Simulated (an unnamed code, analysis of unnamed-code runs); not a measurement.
## AlN (P6_3mc):B_Al, thermodynamic levels from a 72-atom cell

Wanted: the transition levels of a substitutional impurity in AlN (P6_3mc), from a cell of 72 host atoms with 1 Al taken out and 1 B put in.

Main program and level: unnamed code; place-levels on PBE runs: charge-transition levels and formation energies with image-charge correction and potential alignment at the atomic sites; PAW set soft_1.

## 1. The starting structure

The cell holds 72 atoms: 35 Al, 36 N and 1 B. Cell: a = 9.389 Å, b = 9.389 Å, c = 10.035 Å, α = 90.0°, β = 90.0°, γ = 120.0°. It derives from AlN (space group P6_3mc). Nearest the centre at fractional (0.444, 0.556, 0.500): B34 at 0.00 Å, N11 at 1.90 Å, N43 at 1.90 Å, N35 at 1.90 Å, N40 at 1.91 Å, Al9 at 3.09 Å, Al13 at 3.09 Å, Al41 at 3.09 Å.

Coordinates:

```xyz
72
Lattice="9.3893 0.0000 0.0000 -4.6946 8.1313 0.0000 0.0000 0.0000 10.0348" Properties=species:S:1:pos:R:3 pbc="T T T"
Al    1.5649    0.9035    2.5049
Al    0.0000    1.8070    5.0136
N     1.5649    0.9035    4.4192
N     0.0000    1.8070    1.9104
Al    1.5649    0.9035    7.5223
Al    0.0000    1.8070   10.0310
N     1.5649    0.9035    9.4366
N     0.0000    1.8070    6.9279
Al    0.0000    3.6139    2.5049
Al   -1.5649    4.5174    5.0136
N     0.0000    3.6139    4.4192
N    -1.5649    4.5174    1.9104
Al    0.0000    3.6139    7.5223
Al   -1.5649    4.5174   10.0310
N     0.0000    3.6139    9.4366
N    -1.5649    4.5174    6.9279
Al   -1.5649    6.3244    2.5049
Al   -3.1298    7.2279    5.0136
N    -1.5649    6.3244    4.4192
N    -3.1298    7.2279    1.9104
Al   -1.5649    6.3244    7.5223
Al   -3.1298    7.2279   10.0310
N    -1.5649    6.3244    9.4366
N    -3.1298    7.2279    6.9279
Al    4.6946    0.9035    2.5049
Al    3.1298    1.8070    5.0136
N     4.6946    0.9035    4.4192
N     3.1298    1.8070    1.9104
Al    4.6946    0.9035    7.5223
Al    3.1298    1.8070   10.0310
N     4.6946    0.9035    9.4366
N     3.1298    1.8070    6.9279
Al    3.1298    3.6139    2.5049
B     1.5649    4.5174    5.0136
N     3.1298    3.6139    4.4192
N     1.5649    4.5174    1.9104
Al    3.1298    3.6139    7.5223
Al    1.5649    4.5174   10.0310
N     3.1298    3.6139    9.4366
N     1.5649    4.5174    6.9279
Al    1.5649    6.3244    2.5049
Al    0.0000    7.2279    5.0136
N     1.5649    6.3244    4.4192
N     0.0000    7.2279    1.9104
Al    1.5649    6.3244    7.5223
Al    0.0000    7.2279   10.0310
N     1.5649    6.3244    9.4366
N     0.0000    7.2279    6.9279
Al    7.8244    0.9035    2.5049
Al    6.2595    1.8070    5.0136
N     7.8244    0.9035    4.4192
N     6.2595    1.8070    1.9104
Al    7.8244    0.9035    7.5223
Al    6.2595    1.8070   10.0310
N     7.8244    0.9035    9.4366
N     6.2595    1.8070    6.9279
Al    6.2595    3.6139    2.5049
Al    4.6946    4.5174    5.0136
N     6.2595    3.6139    4.4192
N     4.6946    4.5174    1.9104
Al    6.2595    3.6139    7.5223
Al    4.6946    4.5174   10.0310
N     6.2595    3.6139    9.4366
N     4.6946    4.5174    6.9279
Al    4.6946    6.3244    2.5049
Al    3.1298    7.2279    5.0136
N     4.6946    6.3244    4.4192
N     3.1298    7.2279    1.9104
Al    4.6946    6.3244    7.5223
Al    3.1298    7.2279   10.0310
N     4.6946    6.3244    9.4366
N     3.1298    7.2279    6.9279
```

The host's dielectric constants go in as inputs: (4.49, 4.49, 4.72) for the electrons alone, (8.15, 8.15, 9.65) with the ions, computed on the host (DFPT, PBEsol, on the r2SCAN cell), and a cell off the functional's own equilibrium shifts the ionic part.

The cell's shortest repeat is 9.4 Å.

## 2. What was run first

A transition level is the Fermi level at which two charge states cost the same, so each charge needs its own total energy, at its own relaxed structure.

Random displacements of about 0.05 Å break the site symmetry at the start, so that the relaxation can reach a distorted minimum if there is one. Forces are taken at the zone centre alone. The cell holds 1 electron fewer than the neutral one, with a uniform background that keeps it neutral on the whole. The electron count is odd, so at least one spin is unpaired; this run locks the moment at 1 μB.

The sampling was tested on the host first: at the k-points planned (1x1x1 Gamma-centred) its energy lies 0.046 eV an atom from the dense-mesh value, so the final energies take a denser sampling.

One state's input; the others differ in charge, spin, start and seed, and in occupations where the table says so.

The input, qp1_M1.relax_smeared/input.yaml:

```yaml
crystal:
  lattice:
    - [9.38927087, 9.0e-08, 0.0]
    - [-4.69463551, 8.13134706, 0.0]
    - [0.0, 0.0, 10.03480661]
  atoms:
    - { symbol: Al, position: [0.22222222, 0.11111111, 0.24961769] }
    - { symbol: Al, position: [0.11111111, 0.22222222, 0.49961769] }
    - { symbol: "N", position: [0.22222222, 0.11111111, 0.44038231] }
    - { symbol: "N", position: [0.11111111, 0.22222222, 0.19038231] }
    - { symbol: Al, position: [0.22222222, 0.11111111, 0.74961769] }
    - { symbol: Al, position: [0.11111111, 0.22222222, 0.99961769] }
    - { symbol: "N", position: [0.22222222, 0.11111111, 0.94038231] }
    - { symbol: "N", position: [0.11111111, 0.22222222, 0.69038231] }
    - { symbol: Al, position: [0.22222222, 0.44444444, 0.24961769] }
    - { symbol: Al, position: [0.11111111, 0.55555556, 0.49961769] }
    - { symbol: "N", position: [0.22222222, 0.44444444, 0.44038231] }
    - { symbol: "N", position: [0.11111111, 0.55555556, 0.19038231] }
    - { symbol: Al, position: [0.22222222, 0.44444444, 0.74961769] }
    - { symbol: Al, position: [0.11111111, 0.55555556, 0.99961769] }
    - { symbol: "N", position: [0.22222222, 0.44444444, 0.94038231] }
    - { symbol: "N", position: [0.11111111, 0.55555556, 0.69038231] }
    - { symbol: Al, position: [0.22222222, 0.77777778, 0.24961769] }
    - { symbol: Al, position: [0.11111111, 0.88888889, 0.49961769] }
    - { symbol: "N", position: [0.22222222, 0.77777778, 0.44038231] }
    - { symbol: "N", position: [0.11111111, 0.88888889, 0.19038231] }
    - { symbol: Al, position: [0.22222222, 0.77777778, 0.74961769] }
    - { symbol: Al, position: [0.11111111, 0.88888889, 0.99961769] }
    - { symbol: "N", position: [0.22222222, 0.77777778, 0.94038231] }
    - { symbol: "N", position: [0.11111111, 0.88888889, 0.69038231] }
    - { symbol: Al, position: [0.55555556, 0.11111111, 0.24961769] }
    - { symbol: Al, position: [0.44444444, 0.22222222, 0.49961769] }
    - { symbol: "N", position: [0.55555556, 0.11111111, 0.44038231] }
    - { symbol: "N", position: [0.44444444, 0.22222222, 0.19038231] }
    - { symbol: Al, position: [0.55555556, 0.11111111, 0.74961769] }
    - { symbol: Al, position: [0.44444444, 0.22222222, 0.99961769] }
    - { symbol: "N", position: [0.55555556, 0.11111111, 0.94038231] }
    - { symbol: "N", position: [0.44444444, 0.22222222, 0.69038231] }
    - { symbol: Al, position: [0.55555556, 0.44444444, 0.24961769] }
    - { symbol: B, position: [0.44444444, 0.55555556, 0.49961769] }
    - { symbol: "N", position: [0.55555556, 0.44444444, 0.44038231] }
    - { symbol: "N", position: [0.44444444, 0.55555556, 0.19038231] }
    - { symbol: Al, position: [0.55555556, 0.44444444, 0.74961769] }
    - { symbol: Al, position: [0.44444444, 0.55555556, 0.99961769] }
    - { symbol: "N", position: [0.55555556, 0.44444444, 0.94038231] }
    - { symbol: "N", position: [0.44444444, 0.55555556, 0.69038231] }
    - { symbol: Al, position: [0.55555556, 0.77777778, 0.24961769] }
    - { symbol: Al, position: [0.44444444, 0.88888889, 0.49961769] }
    - { symbol: "N", position: [0.55555556, 0.77777778, 0.44038231] }
    - { symbol: "N", position: [0.44444444, 0.88888889, 0.19038231] }
    - { symbol: Al, position: [0.55555556, 0.77777778, 0.74961769] }
    - { symbol: Al, position: [0.44444444, 0.88888889, 0.99961769] }
    - { symbol: "N", position: [0.55555556, 0.77777778, 0.94038231] }
    - { symbol: "N", position: [0.44444444, 0.88888889, 0.69038231] }
    - { symbol: Al, position: [0.88888889, 0.11111111, 0.24961769] }
    - { symbol: Al, position: [0.77777778, 0.22222222, 0.49961769] }
    - { symbol: "N", position: [0.88888889, 0.11111111, 0.44038231] }
    - { symbol: "N", position: [0.77777778, 0.22222222, 0.19038231] }
    - { symbol: Al, position: [0.88888889, 0.11111111, 0.74961769] }
    - { symbol: Al, position: [0.77777778, 0.22222222, 0.99961769] }
    - { symbol: "N", position: [0.88888889, 0.11111111, 0.94038231] }
    - { symbol: "N", position: [0.77777778, 0.22222222, 0.69038231] }
    - { symbol: Al, position: [0.88888889, 0.44444444, 0.24961769] }
    - { symbol: Al, position: [0.77777778, 0.55555556, 0.49961769] }
    - { symbol: "N", position: [0.88888889, 0.44444444, 0.44038231] }
    - { symbol: "N", position: [0.77777778, 0.55555556, 0.19038231] }
    - { symbol: Al, position: [0.88888889, 0.44444444, 0.74961769] }
    - { symbol: Al, position: [0.77777778, 0.55555556, 0.99961769] }
    - { symbol: "N", position: [0.88888889, 0.44444444, 0.94038231] }
    - { symbol: "N", position: [0.77777778, 0.55555556, 0.69038231] }
    - { symbol: Al, position: [0.88888889, 0.77777778, 0.24961769] }
    - { symbol: Al, position: [0.77777778, 0.88888889, 0.49961769] }
    - { symbol: "N", position: [0.88888889, 0.77777778, 0.44038231] }
    - { symbol: "N", position: [0.77777778, 0.88888889, 0.19038231] }
    - { symbol: Al, position: [0.88888889, 0.77777778, 0.74961769] }
    - { symbol: Al, position: [0.77777778, 0.88888889, 0.99961769] }
    - { symbol: "N", position: [0.88888889, 0.77777778, 0.94038231] }
    - { symbol: "N", position: [0.77777778, 0.88888889, 0.69038231] }
  host:
    repeats: [3, 3, 2]
    atoms:
      - { symbol: Al, position: [0.66666667, 0.33333333, 0.49923537] }
      - { symbol: Al, position: [0.33333333, 0.66666667, 0.99923537] }
      - { symbol: "N", position: [0.66666667, 0.33333333, 0.88076463] }
      - { symbol: "N", position: [0.33333333, 0.66666667, 0.38076463] }
total_charge: 1
basis:
  ecutwfc: 420
  xc_grid: 2
hamiltonian:
  xc: pbe
  pseudopotentials: { kind: paw, paw: { folder: soft_1 } }
kpoints:
  mp_grid: { grid: [1, 1, 1] }
magnetization:
  spin_polarized: true
  initial_magnetization: 1
  spin_locking: { lock_magnetization: hard }
scf:
  occupations: { method: fermi_dirac, width: 0.01 }
  max_iter: 80
output:
  forces: true
  charged_corrections:
    epsilon: [4.49, 4.49, 4.72]
    static_epsilon: [8.15, 8.15, 9.65]
    defect_position: [0.444444, 0.555556, 0.499618]
relax:
  f_tol: 0.01
  max_steps: 80
  random_displacement: { amplitude: 0.05, seed: 2511 }
checkpoint:
  write: "../qp1_M1.relax_smeared.run"
  compress: false
  write_wavefunctions: true
  write_every: 100000
```

Run with:

```bash
$ dft run input.yaml --threads 4 --pin off --max-ram 7536MiB --backend cpu --events-out ev --progress --plain --runs-dir out
```

The relaxed structure is kept and the sampling changed to a 2×2×2 shifted mesh.

The run of this state that the levels use, under PBE:

The input, qp1_M1.point/input.yaml:

```yaml
crystal:
  checkpoint: "../qp1_M1.relax_smeared.run"
  host: checkpoint
total_charge: 1
basis:
  ecutwfc: 420
  xc_grid: 2
hamiltonian:
  xc: pbe
  pseudopotentials: { kind: paw, paw: { folder: soft_1 } }
kpoints:
  mp_grid: { grid: [2, 2, 2], shift: [0.5, 0.5, 0.5] }
magnetization:
  spin_polarized: true
  initial_magnetization: 1
  spin_locking: { lock_magnetization: hard }
scf:
  occupations: { method: fermi_dirac, width: 0.01 }
  max_iter: 80
output:
  forces: true
  eigenvalues: true
  charged_corrections:
    epsilon: [4.49, 4.49, 4.72]
    static_epsilon: [8.15, 8.15, 9.65]
    defect_position: [0.444444, 0.555556, 0.499618]
  eigenstates: { localisation: true }
  populations: true
  efg: {}
  band_densities: [{ bands: [v1, v1] }, { bands: [c1, c1] }]
  write_density: true
  write_potential: true
  volumetric_format: npy
  elf: true
checkpoint:
  read: "../qp1_M1.relax_smeared.run"
  write: "../qp1_M1.point.run"
  compress: false
  write_wavefunctions: false
  write_every: 100000
```

Relaxations under PBE at the zone centre alone; times on 4 threads of Arm Neoverse V2, shared host:

```tsv
charge	moment (μB)	occupations	outcome	steps	largest displacement against the far atoms (Å)	time
0	0	fermi-dirac	converged	6	0.22	16 s
+1	1	fermi-dirac	converged	6	0.23	37 s
```

Single points under PBE at a 2×2×2 shifted mesh; times on 4 threads of Arm Neoverse V2, shared host:

```tsv
charge	moment (μB)	occupations	outcome	time
0	0	fermi-dirac	converged	37 s
+1	1	fermi-dirac	converged	80 s
```

Distances (Å) from B34 to the nearest atoms after relaxation with PBE:

```tsv
charge	moment (μB)	1.	2.	3.	4.	5.	6.
0	0	N 1.66	N 1.70	N 1.70	N 1.70	Al 2.99	Al 2.99
+1	1	N 1.68	N 1.68	N 1.68	N 1.68	Al 3.00	Al 3.00
```

(Part 1 of 2 ends here.)

[Logs are printed without paths, hosts, clocks, repeated set-up lines and the standing remarks that a program may print on its own settings, such as how far it seeks lower states.]

[Hosts, paths, dates, database ids (printed as entryN), source tags and the programs' standing remarks are cut or masked in the printed files.]

[Where a table of states has a column of steps, it counts the stored structures, which are thinned; the runs took as many ionic steps or more.]

[A defect's name tells the site on which it was built; relaxed atoms can leave that site.]

[For some hosts the program warned that the k-mesh of the response run may be too coarse for force constants and the static dielectric constant; such warnings are not shown here.]
